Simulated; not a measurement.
# B_i (void) in ZnS (F-43m), charge +2, part 2 of 2

Aim: the structure, spin and electronic states of B_i (void) in ZnS (F-43m) with charge +2. The model is a cell of 54 host atoms with 1 B put in.

Plane-wave PAW DFT, r2SCAN; relaxation and single points of a defect supercell at fixed charge in a uniform background.

So far: Set-up; Geometry, r2SCAN.

## (2) Geometry, r2SCAN (continued)

Level of this step: plane-wave PAW DFT, r2SCAN; relaxation of all atoms of a defect supercell at fixed charge in a uniform background; PAW set soft_1.

The steps of the relaxation:

```csv
step,energy less that of the first step (eV),largest force component (eV/Å)
1,0.0000,0.8219
2,-0.4899,0.4961
3,-0.7379,0.5263
4,-1.1110,1.2689
5,-1.7430,1.0838
6,-2.2868,1.0253
7,-2.5748,0.9702
8,-2.7685,0.5824
9,-3.0095,0.3841
10,-2.9190,2.0714
11,-3.0893,0.1877
12,-3.0962,0.1670
13,-3.1025,0.0949
14,-3.1059,0.0205
15,-3.1079,0.0224
16,-3.1088,0.0180
```

Relaxation step 10 was tried and not accepted.

The atoms that moved most (Å, from the sites as typed, ahead of the random displacement, the mean shift of all atoms taken out):

```csv
atom,dx,dy,dz,length
B55,-0.779,0.826,-0.758,1.366
S48,-0.153,0.208,0.272,0.375
Zn49,0.185,-0.237,-0.203,0.363
S10,0.246,0.205,-0.136,0.348
Zn35,0.008,-0.017,0.317,0.318
Zn13,0.310,-0.021,0.007,0.311
Zn33,-0.159,-0.217,0.153,0.309
S12,-0.168,-0.163,-0.161,0.284
```

The largest force component ends at 0.0180 eV/Å, within the tolerance of 0.02 eV/Å. The energy fell by 3.11 eV, counted from the randomly displaced start.

Neighbours of B55 at the end:

```csv
atom,distance (Å)
S48,1.884
S10,1.887
S12,1.908
Zn35,2.538
Zn13,2.555
Zn17,2.561
Zn29,3.401
Zn25,3.404
S6,3.407
Zn7,3.410
```

Among the atoms that came to bonding distance: S10–B55 1.89 Å (from 2.70); S12–B55 1.91 Å (from 2.70); S48–B55 1.88 Å (from 2.70).

## (3) Levels and charges at this geometry

The relaxed structure is kept and the sampling changed to a 2×2×2 shifted mesh. This run also reports how far each state near the gap is spread, and the spin density at the nuclei.

The sampling is now a 2×2×2 shifted mesh.

File qp2_M1.point/input.yaml:

```yaml
crystal:
  checkpoint: "../qp2_M1.relax.run"
  host: checkpoint
total_charge: 2
basis:
  ecutwfc: 500
  xc_grid: 2
hamiltonian:
  xc: r2scan
  pseudopotentials: { kind: paw, paw: { folder: soft_1 } }
kpoints:
  mp_grid: { grid: [2, 2, 2], shift: [0.5, 0.5, 0.5] }
magnetization:
  spin_polarized: true
  initial_magnetization: 1
  spin_locking: { lock_magnetization: hard }
scf:
  occupations: { method: fermi_dirac, width: 0.01 }
  max_iter: 100
output:
  forces: true
  eigenvalues: true
  charged_corrections:
    epsilon: 6.09
    static_epsilon: 9.21
    defect_position: [0.083333, 0.75, 0.75]
  eigenstates: { localisation: true }
  populations: true
  efg: {}
checkpoint:
  read: "../qp2_M1.relax.run"
  write: "../qp2_M1.point.run"
  compress: false
  write_wavefunctions: false
  write_every: 100000
```

Started as:

```console
dft run input.yaml --threads 4 --pin off --max-ram 15073MiB --backend cpu --events-out ev --progress --plain --runs-dir out
```

Numbers of over 12 decimals in the logs are rounded to 6 here.

Output:

```text
[...]
crystal.checkpoint: the structure is that of <dir>, a `relax` run, at its step 16: its result, under r2scan at a charge of 2 e; 55 atoms read, 0 with a starting moment; crystal.structure_sha256 for this input is
[...]
Crystal: 55 atoms, lattice volume = 1057.178 Å³
Basis set: ecut = 500 eV, 26813 PW (Γ), exchange–correlation on 180×180×180 points (8 copies of the dense FFT grid, shifted against one another)
Bands: 299, of which v1, the nominal top of the filled ones, is band 244 counted from 1 (243 counted from 0)
Symmetry: 1 space group operations
[...]
k-points: 4 of 8 (time reversal used)
[...]
Stability of the state it starts from, as read at its close in the collinear treatment: not read, because the mixer in use, unlike msr1, does not test its closes by its own steps (another_mixer); its run was given moments
Starting moments: Σ|m| = 1 μB on 55 of 55 sites; this step starts from the density that it was given
[...]
SCF iter  12: F=-114469.288527 eV  HF=-114469.288527 eV  |F-HF|=1.46e-10  |Δ(HF+E_count)|=   1.07e-8  Δρ=5.43e-7 (↑5.29e-7 ↓5.43e-7)  dr2=8.69e-9  dr2_τ=5.14e-11  dr2_m=1.53e-10  M=1.000 μB ∫|m|=1.179 μB  ethr=4.11e-12  ⟨swp⟩=3.5  Hψ=6319  notcnv=0
SCF 1 converged in 12 iterations: F = -114469.288527 eV  dr2 = 8.69e-9
[...]
this state was not tested for a lower state beside it, because the mixer in use, unlike msr1, does not test its closes by its own steps (another_mixer; see scf.mixing.algorithm and scf.lower_state_search)
SCF converged after 12 iterations
Magnetization: 1.0000 μB (244.0000 up, 243.0000 down)
Absolute magnetization: 1.1874 μB (∫|ρ↑−ρ↓|, with the PAW one-centre terms)
[...]
Per-site moments (μB) at R_I (Å): [(0.000719221, 0.956283), (0.00504291, 0.950892), (0.000719091, 0.951943), [... 52 left out ...]
Free energy (F): -114469.288527 eV
[...]
Internal energy: -114469.288527 eV  (E = F + TS)
E sigma→0 (E₀):  -114469.288527 eV
Fermi energy:    7.797780 (↑ 7.797780, ↓ 6.992959) eV
[...]
--- Forces (eV/Å), atoms counted from 1 ---
  atom   1  Zn     0.01789801     0.03126605     0.02863254
  atom   2  S     -0.01456948    -0.04233102    -0.03809400
  [... 2 atoms left out ...]
  atom   5  Zn     0.03147970     0.02562160     0.02844997
  [... 4 atoms left out ...]
  atom  10  S     -0.17703028    -0.13133469    -0.03277601
  [... 1 atom left out ...]
  atom  12  S      0.08888646     0.10830277     0.09619444
  atom  13  Zn     0.01044398     0.03359597     0.03613655
  [... 2 atoms left out ...]
  atom  16  S     -0.01179320    -0.04204255    -0.02256688
  atom  17  Zn     0.00596195     0.01506922     0.02899855
  [... 17 atoms left out ...]
  atom  35  Zn     0.02693366     0.02984897     0.01534762
  [... 12 atoms left out ...]
  atom  48  S     -0.02338578    -0.13009078    -0.20599958
  [... 3 atoms left out ...]
  atom  52  S     -0.03621946    -0.02954725    -0.02960990
  [... 2 atoms left out ...]
  atom  55  B      0.06249763     0.06075236     0.05104515
  max |Σ_I F_I| component: 1.36e-3 eV/Å
--- PAW observables at the nuclei: V_zz in 10²¹ V/m², potentials from the cell's mean, atoms counted from 1 ---
  [... 8 lines on atoms farther from the defect left out ...]
  atom   5  Zn V_zz =    -0.247389   η = 0.6366   by run symmetry: allowed
            electrostatic potential = -3942.599415 V   contact ρ = 169877.490978 e/Å³   contact ρ_s (e/Å³): all electrons -0.011827, valence -0.010679
  [... 8 lines on atoms farther from the defect left out ...]
  atom  10  S  V_zz =    +7.411072   η = 0.0281   by run symmetry: allowed
[...]
atom  12  S  V_zz =    +7.857689   η = 0.2573   by run symmetry: allowed
[...]
atom  13  Zn V_zz =    -7.252037   η = 0.8920   by run symmetry: allowed
[...]
atom  16  S  V_zz =    +1.546525   η = 0.4177   by run symmetry: allowed
[...]
atom  17  Zn V_zz =    -7.088104   η = 0.8236   by run symmetry: allowed
[...]
atom  35  Zn V_zz =    -7.311547   η = 0.8559   by run symmetry: allowed
[...]
atom  48  S  V_zz =    +7.236816   η = 0.0790   by run symmetry: allowed
[...]
atom  52  S  V_zz =    +1.372294   η = 0.0625   by run symmetry: allowed
[...]
atom  55  B  V_zz =    -1.289982   η = 0.2115   by run symmetry: allowed
[...]
--- Charged-cell corrections in eV (Makov–Payne, q = +2.000 e, ε = 6.090 of the electrons, 9.210 with the ions) ---
[...]
E_corr1          = +1.340772  (monopole, q²α_M/2εL)
  F Makov-Payne    = n/a  (the rows are of the electrons' constant alone; dft place-levels tells what screens the charge)
[...]
--- Band table (eV; the first three rows and the last of 8) ---
[...]
[... further k-points left out ...]
--- Löwdin populations: 55 sites ---
  site symbol       q [e]    m [muB]
     0     Zn     10.6661     0.0004
     1      S      7.1120     0.0064
  [... 2 atoms left out ...]
     4     Zn     10.6579    -0.0002
  [... 4 atoms left out ...]
     9      S      6.5917     0.0114
  [... 1 atom left out ...]
    11      S      6.6188     0.0083
    12     Zn     10.6523     0.0000
  [... 2 atoms left out ...]
    15      S      7.0959     0.0064
    16     Zn     10.6526     0.0001
  [... 17 atoms left out ...]
    34     Zn     10.6512     0.0000
  [... 12 atoms left out ...]
    47      S      6.5866     0.0110
  [... 3 atoms left out ...]
    51      S      7.0968     0.0049
  [... 2 atoms left out ...]
    54      B      3.5550     0.7475
  spilling = 0.010383 (of n_electrons = 487.000000)
```

It took 23 min on 4 threads of AMD EPYC 7571, shared host; peak memory 8.2 GiB.

Under r2SCAN at a 2×2×2 shifted mesh the largest force component on this structure is 0.21 eV/Å, so it isn't at rest in these settings.

From eigenstates.tsv, first k-point; energies on the run's zero. The participation number counts the atoms that a state is spread over, of 55; bands count from 0.

```csv
spin,band,energy (eV),occupation,participation,largest share on,share
down,237,5.005,1.00,36.1,S52,0.05
down,238,5.105,1.00,39.1,S32,0.05
down,239,5.146,1.00,40.6,S40,0.05
down,240,5.173,1.00,39.3,S22,0.04
down,241,5.547,1.00,37.2,S20,0.05
down,242,5.591,1.00,35.4,S40,0.05
down,243,8.395,0.00,13.6,B55,0.16
down,244,8.666,0.00,34.4,B55,0.10
down,245,9.091,0.00,18.8,B55,0.19
down,246,9.433,0.00,32.5,Zn31,0.09
down,247,9.588,0.00,32.9,Zn49,0.08
up,238,5.087,1.00,38.5,S32,0.06
up,239,5.136,1.00,39.8,S40,0.05
up,240,5.168,1.00,39.4,S22,0.04
up,241,5.522,1.00,35.1,S20,0.06
up,242,5.587,1.00,35.4,S40,0.05
up,243,7.202,1.00,5.0,B55,0.42
up,244,8.295,0.00,13.3,Zn33,0.13
up,245,8.840,0.00,47.7,Zn13,0.05
up,246,9.399,0.00,28.7,Zn31,0.10
up,247,9.578,0.00,33.3,Zn49,0.08
up,248,9.681,0.00,26.2,Zn33,0.10
```

Under r2SCAN at the first k-point of a 2×2×2 shifted mesh, the highest filled state is spin up, spread over 5 of 55 atoms, and the lowest empty one, 1.09 eV above it, is spin up, spread over 13 of 55 atoms.

Löwdin populations of the atoms near the centre, and their excess over far atoms of the same element, which can also hold differences between inequivalent host sites (the log counts sites from 0):

```csv
atom,distance from the centre (Å),electrons,excess
B55,1.36,3.555,-
Zn5,2.34,10.658,-0.013
S48,2.44,6.587,-0.523
S10,2.46,6.592,-0.518
Zn17,2.47,10.653,-0.018
Zn13,2.51,10.652,-0.019
Zn35,2.51,10.651,-0.020
S12,2.53,6.619,-0.490
```

The largest moments in the atoms' spheres: B55 0.29, Zn7 0.01, Zn29 0.01, Zn25 0.01, S10 0.01, S12 0.01 μB.

Isotropic hyperfine couplings from the contact spin densities (Fermi contact term with core polarisation, no dipolar part), the largest:

```csv
atom,isotope,distance from the centre (Å),contact spin density (e/Å³),A (MHz)
B55,11B,1.36,0.866,184.1
Zn7,67Zn,4.52,1.32,54.7
Zn29,67Zn,4.52,1.29,53.4
Zn25,67Zn,4.56,1.11,46.2
S48,33S,2.44,0.284,14.5
S10,33S,2.46,0.280,14.3
S12,33S,2.53,0.208,10.6
Zn31,67Zn,4.46,0.236,9.8
S22,33S,6.00,0.111,5.6
S38,33S,5.99,0.110,5.6
```

From the caveats of place-levels on the r2SCAN run of this state at a 2×2×2 shifted mesh, each cut to its opening words:

- charge +2 (1 μB): it parts from the run at its places by a charge that spreads by about 2.1 Å along one vector (1.6 Å or more is wide), by its potential at epsilon 6.09, taken [...]
- charge +2 (1 μB): the far atoms show a dipole or second moment of the defect's charge, for which the correction takes or leaves out 0.543 eV: further moments aren't read, and [...]
- charge +2 (1 μB): its displacements don't fall off away from the defect: farther atoms stand 0.043 Å off the host's places
- charge +2 (1 μB): flagged: stability check not made

## (4) Outcome

* charge: +2
* total moment: 1.00 μB, locked in the input
* energy gained in the first finished relaxation of this state as set up: 3.11 eV, from the start as set up
* largest displacement from the places given at the start: 1.37 Å
* neighbours of B55: S 1.88, S 1.89, S 1.91, Zn 2.54, Zn 2.56, Zn 2.56 Å
* correction by place-levels, image charge and alignment (r2SCAN): 0.84 eV
* highest filled state at the first k-point: spin up, spread over 5 of 55 atoms
* lowest empty state at the first k-point: 1.09 eV above it, spin up, spread over 13 of 55 atoms

What this shows: At charge +2 the cell relaxes by 3.11 eV from its start (a figure that depends in part on that start) in its first finished relaxation; after the last one (r2SCAN) atoms stand up to 1.37 Å from the places given at the start; at the first k-point the highest filled state is spread over 5 of 55 atoms and the lowest empty one lies 1.09 eV above it. place-levels (r2SCAN) holds charge +2 at 1 μB, and puts (+2/+1) at 1.55 eV (no change of the lowest state) above the valence top, with a gap of 2.70 eV. The energy fell by 3.109 eV from the randomly displaced start; against the sites as typed, B55 ends farthest off, by 1.37 Å, once the mean shift is taken out. B55 ends 1.36 Å from where it was put, so the defect's name tells the start alone. Against a neutral run at the same places, place-levels reads the difference in charge as wide (2.08 Å where it is widest against the cell, wide from 1.62 Å); the carrier so read can be that of either run. Limits: r2SCAN makes the gap too small and tends to spread out bound carriers; force components of up to 0.21 eV/Å remain in a run at the final settings.

[Logs are printed without paths, hosts, clocks, repeated set-up lines and the standing remarks that a program may print on its own settings, such as how far it seeks lower states.]

[Hosts, paths, dates, database ids (printed as entryN), source tags and the programs' standing remarks are cut or masked in the printed files.]

[A defect's name tells the site on which it was built; relaxed atoms can leave that site.]

[For some hosts the program warned that the k-mesh of the response run may be too coarse for force constants and the static dielectric constant; such warnings are not shown here.]
